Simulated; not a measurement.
## Cs2CoAgF6 (Fm-3m): the dielectric response by several routes

Wanted: ε∞ of Cs2CoAgF6 (Fm-3m) from perturbation theory, a sum over states and the RPA step of G0W0, with cost.

Calculated with an electronic-structure code; linear response on PBE, plane waves, PAW.

Most raw output is cut from this account.

In doubt: one-shot GW on d or f shells is unsure (step 4), so the values of those runs are not to be relied on.

## (1) The structure

The structure is cubic, space group Fm-3m (No. 225). Conventional cell: a = 8.946 Å, b = 8.946 Å, c = 8.946 Å, α = 90.00°, β = 90.00°, γ = 90.00°. Nearest to Cs lie 12 F at 3.18 Å. Co has 6 F at 1.90 Å nearest. Ag has 6 F at 2.57 Å nearest. Nearest to F lie 1 Co at 1.90 Å and 1 Ag at 2.57 Å and 4 Cs at 3.18 Å. Farther neighbours and most contacts between anions are not listed.

The cell is the Materials Project's (PBE, PBE+U or r2SCAN) relaxed one; the ions were relaxed with PBE or PBE+U in the database cell. Spin-orbit coupling is left out unless a step names it.

## (2) Response to a homogeneous field

The response to a uniform field gives ε∞, a yardstick for the screening that GW builds on its mesh.

This step: dielectric response by perturbation theory, PBE, plane waves, PAW; PAW set soft_1.

The input, input.yaml:

```yaml
crystal:
  lattice:
    - [0.0, 4.4729692616, 4.4729692616]
    - [4.4729692616, 0.0, 4.4729692616]
    - [4.4729692616, 4.4729692616, 0.0]
  atoms:
    - { symbol: Cs, position: [0.25, 0.25, 0.25] }
    - { symbol: Cs, position: [0.75, 0.75, 0.75] }
    - { symbol: Co, position: [0.0, 0.0, 0.0] }
    - { symbol: Ag, position: [0.5, 0.5, 0.5] }
    - { symbol: F, position: [0.212751416, 0.212751416, 0.787248584] }
    - { symbol: F, position: [0.212751416, 0.787248584, 0.787248584] }
    - { symbol: F, position: [0.787248584, 0.787248584, 0.212751416] }
    - { symbol: F, position: [0.212751416, 0.787248584, 0.212751416] }
    - { symbol: F, position: [0.787248584, 0.212751416, 0.787248584] }
    - { symbol: F, position: [0.787248584, 0.212751416, 0.212751416] }
kpoints:
  mp_grid: { grid: [4, 4, 4] }
hamiltonian:
  xc: pbe
  pseudopotentials: { kind: paw, paw: { folder: soft_1 } }
scf:
  occupations: { method: fixed }
dielectric: {}
```

On the command line:

```sh
$ dft run input.yaml --threads 2 --pin off --max-ram 92160MiB --backend cuda --events-out ev --progress --plain --runs-dir out --devices 1 --max-vram 13GiB
```

Run time: 42 s. Hardware: 1 × NVIDIA H100 80GB HBM3 (shared by 6 runs) with 2 threads of AMD EPYC 7R13 (Zen 3), shared host; peak memory 1.7 GiB; 56 s of CPU time.

This step gave:

```yaml
stated_error_of_eps_infinity: 0.0074
```

One over ε∞ averages 0.32, somewhat over the quarter of exact exchange in PBE0.

High-frequency dielectric tensor:

```
3.17 0.00 0.00
0.00 3.17 0.00
0.00 0.00 3.17
```

Born effective charge (e), principal values of the symmetric part by kind of site:

| atom | atoms with these values | low | middle | high | mean |
| --- | --- | --- | --- | --- | --- |
| Cs1 | 2 | 1.37 | 1.37 | 1.37 | 1.37 |
| Co3 | 1 | 2.62 | 2.62 | 2.62 | 2.62 |
| Ag4 | 1 | 1.52 | 1.52 | 1.52 | 1.52 |
| F5 | 6 | -1.98 | -0.73 | -0.73 | -1.15 |

In full for Co3:

```
2.62 0.00 0.00
0.00 2.62 0.00
0.00 0.00 2.62
```

## (3) Independent-particle spectrum

The independent-particle spectrum shows where the oscillator strength lies, before excitons and local fields.

This step: independent-particle optics on PBE, plane waves, PAW; PAW set soft_1.

input.yaml, as its differences from that of step 2:

```diff
@@ -23,2 +23,4 @@
   occupations: { method: fixed }
-dielectric: {}
+  n_extra_bands: 122
+output:
+  optics: { e_range: [0, 25], de: 0.1, sigma: 0.2 }
```

Elapsed: 22 s, on 1 × NVIDIA H100 80GB HBM3 (shared by 6 runs) with 2 threads; peak memory 1.7 GiB; 33 s of CPU time.

Numbers from this step:

| Property | Result |
| --- | --- |
| ε∞ without local fields (xx, yy, zz) | 3.453, 3.453, 3.453 |
| electrons in the f-sum (xx, yy, zz) | 54.68, 54.68, 54.68 |
| bands in the explicit sum (the static value is completed to all bands) | 170 |

The sum gives ε∞ = 3.45 without local fields.

The ε₂, xx=yy=zz has structure finer than the step of the table below, so its rows give means over 1 eV, whole bins alone (the curve runs from 0 to 25 eV). Peaks (eV: height): 3.0: 4.69, 5.9: 3.31, 9.1: 2.24, 13.3: 4.31, 15.5: 3.99.

Independent particles, no local fields, Gaussian width 0.2 eV. The ε₂, xx=yy=zz by photon energy; means over each step:

| photon energy (eV) | ε₂, xx=yy=zz |
| --- | --- |
| 1 | 0.00516 |
| 2 | 0.0325 |
| 3 | 2.77 |
| 4 | 0.494 |
| 5 | 0.999 |
| 6 | 2.12 |
| 7 | 0.250 |
| 8 | 0.706 |
| 9 | 1.81 |
| 10 | 1.59 |
| 11 | 1.43 |
| 12 | 1.66 |
| 13 | 3.40 |
| 14 | 2.66 |
| 15 | 2.75 |
| 16 | 2.50 |
| 17 | 1.54 |
| 18 | 1.36 |
| 19 | 0.740 |
| 20 | 0.554 |
| 21 | 0.623 |
| 22 | 0.823 |
| 23 | 0.865 |
| 24 | 0.698 |

The loss function, xx=yy=zz has structure finer than the step of the table below, so its rows give means over 0.5 eV, whole bins alone (the curve runs from 0 to 25 eV). Peaks (eV: height): 3.40: 0.550, 6.30: 0.820, 18.80: 1.47, 19.80: 1.45, 24.20: 1.29.

Independent particles, no local fields, Gaussian width 0.2 eV. The loss function, xx=yy=zz by photon energy; means over each step:

| photon energy (eV) | loss function, xx=yy=zz |
| --- | --- |
| 0.5 | 3.1e-6 |
| 1.0 | 3.0e-4 |
| 1.5 | 9.4e-4 |
| 2.0 | 1.4e-4 |
| 2.5 | 0.0210 |
| 3.0 | 0.178 |
| 3.5 | 0.304 |
| 4.0 | 0.0643 |
| 4.5 | 0.0665 |
| 5.0 | 0.0379 |
| 5.5 | 0.137 |
| 6.0 | 0.362 |
| 6.5 | 0.281 |
| 7.0 | 0.0457 |
| 7.5 | 0.0514 |
| 8.0 | 0.0813 |
| 8.5 | 0.0765 |
| 9.0 | 0.150 |
| 9.5 | 0.208 |
| 10.0 | 0.212 |
| 10.5 | 0.194 |
| 11.0 | 0.200 |
| 11.5 | 0.154 |
| 12.0 | 0.149 |
| 12.5 | 0.140 |
| 13.0 | 0.162 |
| 13.5 | 0.249 |
| 14.0 | 0.367 |
| 14.5 | 0.379 |
| 15.0 | 0.261 |
| 15.5 | 0.257 |
| 16.0 | 0.423 |
| 16.5 | 0.592 |
| 17.0 | 0.675 |
| 17.5 | 0.580 |
| 18.0 | 0.725 |
| 18.5 | 1.11 |
| 19.0 | 1.33 |
| 19.5 | 1.33 |
| 20.0 | 1.35 |
| 20.5 | 0.892 |
| 21.0 | 0.721 |
| 21.5 | 0.684 |
| 22.0 | 0.681 |
| 22.5 | 0.723 |
| 23.0 | 0.911 |
| 23.5 | 0.911 |
| 24.0 | 1.17 |
| 24.5 | 1.17 |

## (4) RPA screening from the G0W0 run

Now the one-shot GW correction: screening in the RPA, then the self-energy of the levels asked for. This step takes PAW set soft_1 files.

This step: G0W0 on PBE, plane waves, PAW; PAW set soft_1.

input.yaml, as its differences from that of step 3:

```diff
@@ -23,4 +23,7 @@
   occupations: { method: fixed }
-  n_extra_bands: 122
-output:
-  optics: { e_range: [0, 25], de: 0.1, sigma: 0.2 }
+gw:
+  n_empty_bands: 981
+  ecut_chi: 180.0
+  qp_bands: [v3, c3]
+  qp_kpoints: band_edges
+  screening: { model: contour_deformation }
```

Run time: 60 s. Hardware: 1 × NVIDIA H100 80GB HBM3 (shared by 6 runs) with 2 threads; peak memory 3.6 GiB.

This step gave:

| Property | Result |
| --- | --- |
| bands summed | 1029 |
| RPA ε∞ on this mesh (eigenvalues) | 3.044, 3.044, 3.044 |
| plane waves in the screening matrix | 941 |
| G0W0 gap on the mesh | 2.894 eV |
| k of the valence top | 0, -0.5, -0.5 |
| k of the conduction bottom | 0, -0.5, -0.5 |
| starting gap on the mesh | 0.8376 eV |
| least direct G0W0 gap on the computed points | 2.894 eV |

The gap on the mesh goes from 0.84 eV to 2.89 eV, a correction of +2.06 eV, though a band edge has moved to another state.

Mean over the mesh in bins of 0.25 1/Å. Static inverse dielectric function, diagonal against length of q+G:

length of q+G (Å⁻¹), static inverse dielectric function, diagonal and a bar from the least value:
```
     0.32      0.356 
     0.56      0.398 ##
     0.80      0.447 ####
     1.27      0.549 #########
     1.53      0.602 ############
     1.76      0.645 ##############
     1.99      0.688 ################
     2.51      0.772 ####################
     2.76      0.805 ######################
     3.01      0.834 #######################
     3.25      0.856 ########################
     3.75      0.892 ##########################
     4.00      0.906 ##########################
     4.26      0.919 ###########################
     4.51      0.930 ############################
     5.00      0.947 ############################
     5.26      0.954 #############################
     5.50      0.960 #############################
     5.75      0.966 #############################
     6.25      0.975 ##############################
     6.50      0.978 ##############################
     6.75      0.982 ##############################
```

## (5) The values together

Times are wall times on 1 × NVIDIA H100 80GB HBM3 (shared by 6 runs) with 2 threads of AMD EPYC 7R13 (Zen 3), shared host, good to a factor of about two.

| method | mesh | ε∞, low | middle | high | mean | time |
| --- | --- | --- | --- | --- | --- | --- |
| perturbation theory (local fields and xc kernel) | 4×4×4 (response on 64 points) | 3.17 | 3.17 | 3.17 | 3.17 | 42 s |
| sum over states (no local fields) | 4×4×4 | 3.45 | 3.45 | 3.45 | 3.45 | 22 s |
| RPA with local fields, on the GW mesh | 4×4×4 | 3.04 | 3.04 | 3.04 | 3.04 | 60 s |

## (6) What came out

```yaml
perturbation_theory_local_fields_and_xc_kernel: 3.17, 3.17, 3.17
sum_over_states_no_local_fields: 3.45, 3.45, 3.45
rpa_with_local_fields_on_the_gw_mesh: 3.04, 3.04, 3.04
```

**Reading.** Mean Born effective charge: Cs1 1.37, Co3 2.62, Ag4 1.52, F5 -1.15 e. Distinct peaks of the ε₂, xx=yy=zz stand at 3.0, 5.9, 9.1, 13.3 and 15.5 eV; the one at 3 eV is strongest. Distinct peaks of the loss function, xx=yy=zz stand at 3.4, 6.3, 18.8, 19.8 and 24.2 eV; the one at 18.8 eV is strongest. The sum without local fields gives 3.45 in the mean against 3.17 by perturbation theory; local fields lower ε∞ and the xc kernel gives part of it back, though the sum also carries the error of its own mesh. The RPA values on the 4×4×4 mesh average 0.96 times those of perturbation theory (means 3.04 and 3.17). Without the xc kernel RPA should lie a little lower, as the mean does. PBE usually puts the gap too low, which tends to raise ε∞. Ions are clamped, so the lattice part of the static constant is not in these numbers.

[Paths, hosts, dates, memory and timing lines, banners, echoed tables and standing remarks are left out of the program output.]

[Logs are printed without paths, hosts, clocks, repeated set-up lines and the standing remarks that a program may print on its own settings, such as how far it seeks lower states.]

[Runs of the session that timed out or met a known fault of the program may be left out.]

[Cells called generated may have been cut or substituted from an entry of the Crystallography Open Database or the Materials Project.]

[Hosts, paths, dates, database ids (printed as entryN), source tags and the programs' standing remarks are cut or masked in the printed files.]
